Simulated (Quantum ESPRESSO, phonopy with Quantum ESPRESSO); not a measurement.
# BP (F-43m): thermal conductivity from displaced supercells, part 5 of 5

Wanted: κ(T) of BP with its sensitivity to mesh, solver and scattering.

Quantum ESPRESSO 7.5; DFT LDA, scalar-relativistic, plane waves, GBRV ultrasoft pseudopotentials.

So far. Step 4 (Ground state at this cell): On a basis chosen for the relaxed cell the pressure is -0.099 GPa, small enough for phonons. Step 5 (Zone-centre response): The Born charges sum to zero within 0.0031 e; the rest is removed before use. Acoustic frequencies in this log differ from zero by the error of the sum rule, which ph.x does not impose.

## (6) Forces on a displaced cell

One atom (for the harmonic constants) or a pair of atoms (for the cubic ones) is moved by a few hundredths of an ångström; the forces on all atoms give a column of force constants. The threshold is tight because the forces are small.

System of this step: BP. The cell holds 54 atoms: 27 B and 27 P. Cell: a = 9.533 Å, b = 9.533 Å, c = 9.533 Å, α = 60.0°, β = 60.0°, γ = 60.0°. It derives from BP, repeated 3×3×3.

Input file disp-00001.in:

```
 &control
    calculation='scf',
    prefix='x',
    outdir='./tmp',
    pseudo_dir='./pseudo',
    tprnfor=.true.,
    disk_io='none',
 /
 &system
    ibrav=0,
    nat=54,
    ntyp=2,
    ecutwfc=40.0,
    ecutrho=240.0,
    occupations='fixed',
    nbnd=110,
 /
 &electrons
    conv_thr=1.0d-11,
    mixing_beta=0.7,
    electron_maxstep=100,
 /
ATOMIC_SPECIES
 B      10.8100  B.upf
 P      30.9738  P.upf
CELL_PARAMETERS angstrom
     0.000000000    6.741000000    6.741000000
     6.741000000    0.000000000    6.741000000
     6.741000000    6.741000000    0.000000000
ATOMIC_POSITIONS crystal
 B      0.002097928   0.000000000   0.000000000
 B      0.333333333   0.000000000   0.000000000
 B      0.666666667   0.000000000   0.000000000
 B      0.000000000   0.333333333   0.000000000
 B      0.333333333   0.333333333   0.000000000
 B      0.666666667   0.333333333   0.000000000
 B      0.000000000   0.666666667   0.000000000
 B      0.333333333   0.666666667   0.000000000
 B      0.666666667   0.666666667   0.000000000
 B      0.000000000   0.000000000   0.333333333
 B      0.333333333   0.000000000   0.333333333
 B      0.666666667   0.000000000   0.333333333
 B      0.000000000   0.333333333   0.333333333
 B      0.333333333   0.333333333   0.333333333
 B      0.666666667   0.333333333   0.333333333
 B      0.000000000   0.666666667   0.333333333
 B      0.333333333   0.666666667   0.333333333
 B      0.666666667   0.666666667   0.333333333
 B      0.000000000   0.000000000   0.666666667
 B      0.333333333   0.000000000   0.666666667
 B      0.666666667   0.000000000   0.666666667
 B      0.000000000   0.333333333   0.666666667
 B      0.333333333   0.333333333   0.666666667
 B      0.666666667   0.333333333   0.666666667
 B      0.000000000   0.666666667   0.666666667
 B      0.333333333   0.666666667   0.666666667
 B      0.666666667   0.666666667   0.666666667
 P      0.083333333   0.083333333   0.083333333
 P      0.416666667   0.083333333   0.083333333
 P      0.750000000   0.083333333   0.083333333
 P      0.083333333   0.416666667   0.083333333
 P      0.416666667   0.416666667   0.083333333
 P      0.750000000   0.416666667   0.083333333
 P      0.083333333   0.750000000   0.083333333
 P      0.416666667   0.750000000   0.083333333
 P      0.750000000   0.750000000   0.083333333
 P      0.083333333   0.083333333   0.416666667
 P      0.416666667   0.083333333   0.416666667
 P      0.750000000   0.083333333   0.416666667
 P      0.083333333   0.416666667   0.416666667
 P      0.416666667   0.416666667   0.416666667
 P      0.750000000   0.416666667   0.416666667
 P      0.083333333   0.750000000   0.416666667
 P      0.416666667   0.750000000   0.416666667
 P      0.750000000   0.750000000   0.416666667
 P      0.083333333   0.083333333   0.750000000
 P      0.416666667   0.083333333   0.750000000
 P      0.750000000   0.083333333   0.750000000
 P      0.083333333   0.416666667   0.750000000
 P      0.416666667   0.416666667   0.750000000
 P      0.750000000   0.416666667   0.750000000
 P      0.083333333   0.750000000   0.750000000
 P      0.416666667   0.750000000   0.750000000
 P      0.750000000   0.750000000   0.750000000
K_POINTS automatic
 3 3 3 0 0 0
```

Command:

```bash
OMP_NUM_THREADS=1 mpirun -n 4 pw.x -nk 4 -in disp-00001.in > disp-00001.out
```

Output:

```text
[banner, memory and clock lines left out]
Program PWSCF v.7.5

     Message from routine setup:
     using ibrav=0 with symmetry is DISCOURAGED, use correct ibrav instead

     G-vector sticks info

     bravais-lattice index     =            0
     lattice parameter (alat)  =      18.0152  a.u.
     unit-cell volume          =    4134.2771 (a.u.)^3
     number of atoms/cell      =           54
     number of atomic types    =            2
     number of electrons       =       216.00
     number of Kohn-Sham states=          110
     kinetic-energy cutoff     =      40.0000  Ry
     charge density cutoff     =     240.0000  Ry
     scf convergence threshold =      1.0E-11
     mixing beta               =       0.7000
     number of iterations used =            8  plain     mixing
     Exchange-correlation=  SLA  PZ   NOGX NOGC
                           (   1   1   0   0   0   0   0)

     celldm(1)=  18.015163  celldm(2)=   0.000000  celldm(3)=   0.000000
     celldm(4)=   0.000000  celldm(5)=   0.000000  celldm(6)=   0.000000

     crystal axes: (cart. coord. in units of alat)
               a(1) = (   0.000000   0.707107   0.707107 )
               a(2) = (   0.707107   0.000000   0.707107 )
               a(3) = (   0.707107   0.707107   0.000000 )

     reciprocal axes: (cart. coord. in units 2 pi/alat)
               b(1) = ( -0.707107  0.707107  0.707107 )
               b(2) = (  0.707107 -0.707107  0.707107 )
               b(3) = (  0.707107  0.707107 -0.707107 )

     PseudoPot. # 1 for B  read from file:
     ./pseudo/B.upf
     Pseudo is Ultrasoft + core correction, Zval =  3.0
     Using radial grid of  781 points,  4 beta functions with:
                l(1) =   0
                l(2) =   0
                l(3) =   1
                l(4) =   1
     Q(r) pseudized with  8 coefficients,  rinner =    1.100   1.100   1.100

     PseudoPot. # 2 for P  read from file:
     ./pseudo/P.upf
     Pseudo is Ultrasoft + core correction, Zval =  5.0
     Using radial grid of  903 points,  6 beta functions with:
                l(1) =   0
                l(2) =   0
                l(3) =   1
                l(4) =   1
                l(5) =   2
                l(6) =   2
     Q(r) pseudized with  8 coefficients,  rinner =    1.300   1.300   1.300
                                                       1.300   1.300

     atomic species   valence    mass     pseudopotential
     B                 3.00    10.81000     B ( 1.00)
     P                 5.00    30.97380     P ( 1.00)

      2 Sym. Ops. (no inversion) found

   Cartesian axes

     site n.     atom                  positions (alat units)
         1        B      tau(   1) = (   0.0000000   0.0014835   0.0014835  )
         2        B      tau(   2) = (   0.0000000   0.2357023   0.2357023  )
         3        B      tau(   3) = (   0.0000000   0.4714045   0.4714045  )
         4        B      tau(   4) = (   0.2357023   0.0000000   0.2357023  )
         5        B      tau(   5) = (   0.2357023   0.2357023   0.4714045  )
         6        B      tau(   6) = (   0.2357023   0.4714045   0.7071068  )
         7        B      tau(   7) = (   0.4714045   0.0000000   0.4714045  )
         8        B      tau(   8) = (   0.4714045   0.2357023   0.7071068  )
         9        B      tau(   9) = (   0.4714045   0.4714045   0.9428090  )
        10        B      tau(  10) = (   0.2357023   0.2357023   0.0000000  )
[...]
23        B      tau(  23) = (   0.7071068   0.7071068   0.4714045  )
        24        B      tau(  24) = (   0.7071068   0.9428090   0.7071068  )
        25        B      tau(  25) = (   0.9428090   0.4714045   0.4714045  )
        26        B      tau(  26) = (   0.9428090   0.7071068   0.7071068  )
        27        B      tau(  27) = (   0.9428090   0.9428090   0.9428090  )
        28        P      tau(  28) = (   0.1178511   0.1178511   0.1178511  )
        29        P      tau(  29) = (   0.1178511   0.3535534   0.3535534  )
        30        P      tau(  30) = (   0.1178511   0.5892557   0.5892557  )
        31        P      tau(  31) = (   0.3535534   0.1178511   0.3535534  )
        32        P      tau(  32) = (   0.3535534   0.3535534   0.5892557  )
        33        P      tau(  33) = (   0.3535534   0.5892557   0.8249579  )
        34        P      tau(  34) = (   0.5892557   0.1178511   0.5892557  )
        35        P      tau(  35) = (   0.5892557   0.3535534   0.8249579  )
        36        P      tau(  36) = (   0.5892557   0.5892557   1.0606602  )
        37        P      tau(  37) = (   0.3535534   0.3535534   0.1178511  )
[...]
50        P      tau(  50) = (   0.8249579   0.8249579   0.5892557  )
        51        P      tau(  51) = (   0.8249579   1.0606602   0.8249579  )
        52        P      tau(  52) = (   1.0606602   0.5892557   0.5892557  )
        53        P      tau(  53) = (   1.0606602   0.8249579   0.8249579  )
        54        P      tau(  54) = (   1.0606602   1.0606602   1.0606602  )

     number of k points=    10
                       cart. coord. in units 2pi/alat
        k(    1) = (   0.0000000   0.0000000   0.0000000), wk =   0.0740741
        k(    2) = (   0.2357023   0.2357023  -0.2357023), wk =   0.2962963
[...]
Davidson diagonalization with overlap
     ethr =  2.92E-10,  avg # of iterations =  5.1

     total energy              =    -594.27937353 Ry
     estimated scf accuracy    <       0.00000294 Ry

     iteration # 11     ecut=    40.00 Ry     beta= 0.70
     Davidson diagonalization with overlap
     ethr =  2.92E-10,  avg # of iterations =  3.0

     total energy              =    -594.27937365 Ry
     estimated scf accuracy    <       0.00000037 Ry

     iteration # 12     ecut=    40.00 Ry     beta= 0.70
     Davidson diagonalization with overlap
     ethr =  1.72E-10,  avg # of iterations =  4.0

     total energy              =    -594.27937370 Ry
     estimated scf accuracy    <       0.00000004 Ry

     iteration # 13     ecut=    40.00 Ry     beta= 0.70
     Davidson diagonalization with overlap
     ethr =  1.70E-11,  avg # of iterations =  6.2

     total energy              =    -594.27937373 Ry
     estimated scf accuracy    <          7.7E-10 Ry

     iteration # 14     ecut=    40.00 Ry     beta= 0.70
     Davidson diagonalization with overlap
     ethr =  3.55E-13,  avg # of iterations =  8.2

     total energy              =    -594.27937374 Ry
     estimated scf accuracy    <          1.2E-09 Ry

     iteration # 15     ecut=    40.00 Ry     beta= 0.70
     Davidson diagonalization with overlap
     ethr =  3.55E-13,  avg # of iterations =  2.0

     total energy              =    -594.27937374 Ry
     estimated scf accuracy    <          1.7E-10 Ry

     iteration # 16     ecut=    40.00 Ry     beta= 0.70
     Davidson diagonalization with overlap
     ethr =  1.00E-13,  avg # of iterations =  3.5

     total energy              =    -594.27937374 Ry
     estimated scf accuracy    <          2.4E-11 Ry

     iteration # 17     ecut=    40.00 Ry     beta= 0.70
     Davidson diagonalization with overlap
     ethr =  1.00E-13,  avg # of iterations =  1.6

     End of self-consistent calculation

          k = 0.0000 0.0000 0.0000 ( 17573 PWs)   bands (ev):

    -6.2480  -4.2895  -4.2835  -4.2828  -4.2828  -4.2828  -4.2828  -4.2822
    -4.2764  -3.6020  -3.5969  -3.5969  -3.5969  -3.5968  -3.5918  -1.7004
    -1.6895  -1.6892  -1.6886  -1.6886  -1.6882  -1.6882  -1.6879  -1.6879
    -1.6873  -1.6869  -1.6763   1.5258   1.5332   1.5334   1.5336   1.5344
     1.5351   1.5351   1.5358   1.5366   1.5368   1.5370   1.5443   2.5689
     2.5720   2.5750   2.5751   2.5751   2.5751   2.5780   2.5809   2.8748
     2.8757   2.8796   2.8804   2.8809   2.8813   2.8813   2.8817   2.8822
     2.8830   2.8871   2.8878   3.8273   3.8316   3.8328   3.8329   3.8341
     3.8384   5.8285   5.8365   5.8372   5.8376   5.8379   5.8379   5.8379
     5.8380   5.8382   5.8387   5.8394   5.8470   6.2790   6.2837   6.2875
[...]
7.9424   9.4072   9.4129   9.4188  10.7135  10.7166

          k = 0.2357 0.2357-0.2357 ( 17628 PWs)   bands (ev):

[...]
8.4169   8.4246   9.0487   9.0572  11.0735  11.0802

          k = 0.4714 0.0000-0.0000 ( 17646 PWs)   bands (ev):

[...]
8.4858   8.4883   8.4909   8.4958  10.5769  11.2088

          k =-0.0000-0.4714 0.4714 ( 17690 PWs)   bands (ev):

[...]
7.8439   8.1887   8.1889   9.0761  10.9092  11.9266

          k =-0.2357 0.2357 0.2357 ( 17628 PWs)   bands (ev):

[...]
8.4171   8.4215   9.0484   9.0532  11.0757  11.0787

          k = 0.2357 0.2357 0.2357 ( 17628 PWs)   bands (ev):

[...]
8.4199   8.4243   9.0525   9.0576  11.0756  11.0789

          k = 0.0000 0.4714-0.0000 ( 17646 PWs)   bands (ev):

[...]
8.4876   8.4883   8.4899   8.4972  10.5769  11.2088

          k = 0.0000-0.4714-0.4714 ( 17690 PWs)   bands (ev):

[...]
7.8439   8.1845   8.1932   9.0760  10.9094  11.9264

          k =-0.4714 0.0000-0.4714 ( 17690 PWs)   bands (ev):

[...]
7.8466   8.1849   8.1899   9.0798  10.9108  11.9249

          k = 0.4714 0.0000-0.4714 ( 17690 PWs)   bands (ev):

[...]
5.0670   5.2133   5.2161   5.2175   5.2207   5.3190   5.3213   5.3258
     5.3441   5.3450   5.3458   5.3539   5.4126   5.4138   5.4154   5.4175
     6.0037   6.0050   6.1190   6.1239   6.2799   6.2844   6.4868   6.4891
     6.5631   6.5651   6.5662   6.5731   6.7917   7.0983   7.1028   7.1040
     7.1063   7.3296   7.3348   7.4293   7.6909   7.6976   7.8008   7.8076
     7.8414   8.1876   8.1928   9.0723  10.9080  11.9259

     highest occupied, lowest unoccupied level (ev):     9.4188   10.5769

!    total energy              =    -594.27937374 Ry
     estimated scf accuracy    <          1.7E-12 Ry

     The total energy is the sum of the following terms:
     one-electron contribution =     188.16836165 Ry
     hartree contribution      =      33.29267485 Ry
     xc contribution           =    -243.64689625 Ry
     ewald contribution        =    -572.09351399 Ry

     convergence has been achieved in  17 iterations

     Forces acting on atoms (cartesian axes, Ry/au):

     atom    1 type  1   force =    -0.00043276   -0.01117251   -0.01117251
     atom    2 type  1   force =     0.00029911    0.00041280    0.00041280
     atom    3 type  1   force =    -0.00029660    0.00039612    0.00039612
     atom    4 type  1   force =     0.00006697   -0.00022411    0.00004191
     atom    5 type  1   force =    -0.00000021    0.00002144    0.00002129
     atom    6 type  1   force =    -0.00006600    0.00003820   -0.00022168
     atom    7 type  1   force =     0.00036232   -0.00052282    0.00033800
     atom    8 type  1   force =    -0.00036649    0.00033786   -0.00051902
     atom    9 type  1   force =    -0.00000021    0.00002139    0.00002139
     atom   10 type  1   force =     0.00006697    0.00004191   -0.00022411
[...]
atom   50 type  2   force =     0.00000008   -0.00001758   -0.00001815
     atom   51 type  2   force =     0.00006113    0.00002119   -0.00001253
     atom   52 type  2   force =    -0.00009520   -0.00002377   -0.00002377
     atom   53 type  2   force =     0.00009322   -0.00002323   -0.00002323
     atom   54 type  2   force =     0.00000009   -0.00002229   -0.00002229

     Total force =     0.018507     Total SCF correction =     0.000003
     Message from routine punch:
     Nothing written, as per user request (disk_io='none')
```

The job ended after 9.6 min (4 MPI ranks of Arm Neoverse V2, shared host; 38 min of CPU time).

This step gave:

```
gap on the k-mesh : 1.158 eV
```

At this level the gap is 1.16 eV on the k-mesh of the self-consistent run, which can miss the band edges.

## (7) Harmonic constants from the forces

This step: DFT LDA, scalar-relativistic, plane waves, GBRV ultrasoft pseudopotentials (phonopy with Quantum ESPRESSO 4.10.0 / 7.5).

The job ended after 9.7 min (8 threads; 77 min of CPU time).

This step gave:

| Quantity | Value |
| --- | --- |
| point group | -43m |
| highest frequency | 828 cm⁻¹ |
| Debye temperature from the second moment | 1110 K |
| lowest frequency on the path | 0 cm⁻¹ |
| zero-point energy | 0.2054 eV/cell |
| Γ frequencies | 0, 0, 0, 820.3, 820.3, 820.3 cm⁻¹ (negative: imaginary) |

Phonopy, LO-TO term from ph.x's tensors. The phonon branches at the labelled points (cm⁻¹):

```tsv
point	branch 1	branch 2	branch 3	branch 4	branch 5	branch 6
Γ	0	0	0	820	820	827
halfway	238	238	370	772	772	824
X	310	310	532	716	716	801
halfway	308	341	517	709	720	802
U	302	402	480	695	730	804
jump to K	302	402	480	695	730	804
halfway	211	272	376	776	787	807
Γ	0	0	0	820	820	827
halfway	175	175	354	797	797	809
L	223	223	512	774	777	777
halfway	281	348	484	716	753	802
W	353	401	456	698	720	802
halfway	332	345	504	708	718	801
X	310	310	532	716	716	801
```

The phonon branches as a text plot (rows in cm⁻¹):

```
    811 |**************************************      ************
    776 |    ***              ***            *********
    742 |       ***      *******                    *****
    707 |          ***********                        ***********
    673 |
    638 |
    604 |
    569 |
    535 |          ****                                        **
    500 |         *    ***                      *******      **
    466 |                 **                   *       ******
    431 |       **         *****             **
    397 |                ** **                         *****
    362 |     **        *       *           *         *   ****
    328 |             **      **                        **   ****
    293 |    *    **********     **        *         ***
    259 |       **          *****                   **
    224 |     **                *****          ******
    190 |  ***                           ** ***
    155 |                        ****      *
    121 |  **                      ***
     86 | *                          *  ***
     52 | *                          *  *
     17 |*                            **
         Γ           X  U|K            Γ         L        W     X
```

The modes has structure finer than the step of the table below, so its rows give means over 25 cm⁻¹, whole bins alone (the curve runs from -10 to 863 cm⁻¹). Peaks (cm⁻¹: height): B 802.4: 0.0469; P 302.9: 0.0127, 467.6: 0.0133, 802.4: 0.00712.

Phonopy on the run's constants, 21x21x21 mesh, Gaussian sigma 6.2 cm⁻¹. Table of modes by wavenumber; means over each step; values in 1/cm⁻¹/cell:

```tsv
wavenumber (cm⁻¹)	B	P
25	8.0e-6	2.0e-5
50	3.2e-5	9.7e-5
75	1.0e-4	2.9e-4
100	1.4e-4	4.1e-4
125	2.6e-4	7.6e-4
150	4.1e-4	0.00123
175	6.3e-4	0.00198
200	0.00101	0.00328
225	0.00184	0.00623
250	0.00229	0.00818
275	0.00254	0.00979
300	0.00276	0.0117
325	0.00190	0.00900
350	0.00122	0.00627
375	0.00104	0.00572
400	9.5e-4	0.00552
425	5.5e-4	0.00369
450	6.2e-4	0.00812
475	5.9e-4	0.0119
500	1.8e-4	0.00559
525	2.1e-5	0.00109
550	0	2.0e-5
575	0	0
600	0	0
625	0	0
650	0	0
675	3.4e-4	9.5e-6
700	0.00986	6.4e-4
725	0.0167	0.00294
750	0.0178	0.00411
775	0.0155	0.00412
800	0.0327	0.00552
825	0.00810	0.00174
850	6.8e-5	1.9e-5
```

Harmonic. Thermo, by row:

```tsv
T (K)	F_vib (meV/atom)	S (J/mol-atom/K)	C_V (J/mol-atom/K)
0	102.7	0	0
50	102.7	0.109	0.402
100	102.4	1.082	2.998
150	101.4	2.914	6.256
200	99.32	5.147	9.376
250	96.04	7.546	12.16
300	91.5	9.975	14.48
350	85.71	12.35	16.35
400	78.71	14.63	17.82
450	70.56	16.8	18.99
500	61.32	18.86	19.91
550	51.04	20.79	20.64
600	39.79	22.61	21.24
650	27.62	24.33	21.72
700	14.59	25.95	22.12
750	0.74	27.49	22.45
800	-13.89	28.95	22.73
850	-29.25	30.34	22.96
900	-45.32	31.66	23.16
950	-62.05	32.91	23.34
1000	-79.42	34.11	23.48
```

No LO-TO term. Modes at Γ, with each element's share of the kinetic energy:

```tsv
mode	frequency (cm⁻¹)	symmetry	B %	P %
1	0.0	T2	26	74
2	0.0	T2	26	74
3	0.0	T2	26	74
4	820.3	T2	74	26
5	820.3	T2	74	26
6	820.3	T2	74	26
```

Displacements in mode 6 (820.3 cm⁻¹), the largest set to 1:
```
B1   0.00  1.00  0.85
P2   0.00 -0.35 -0.30
```

No mode is imaginary beyond numerical noise along the path.

The time given is that of the 2 pw.x runs on displaced cells behind this step.

## (8) Summary of results

```
κ at 300 K : not obtained
```

**Reading.** The third-order batch did not finish on sound settings.

[Logs are printed without paths, hosts, clocks, repeated set-up lines and the standing remarks that a program may print on its own settings, such as how far it seeks lower states.]

[Hosts, paths, dates, database ids (printed as entryN), source tags and the programs' standing remarks are cut or masked in the printed files.]

[A step with changed settings may run another functional than the one named; its input shows which.]

[Of the runs on displaced cells, only some may be shown.]
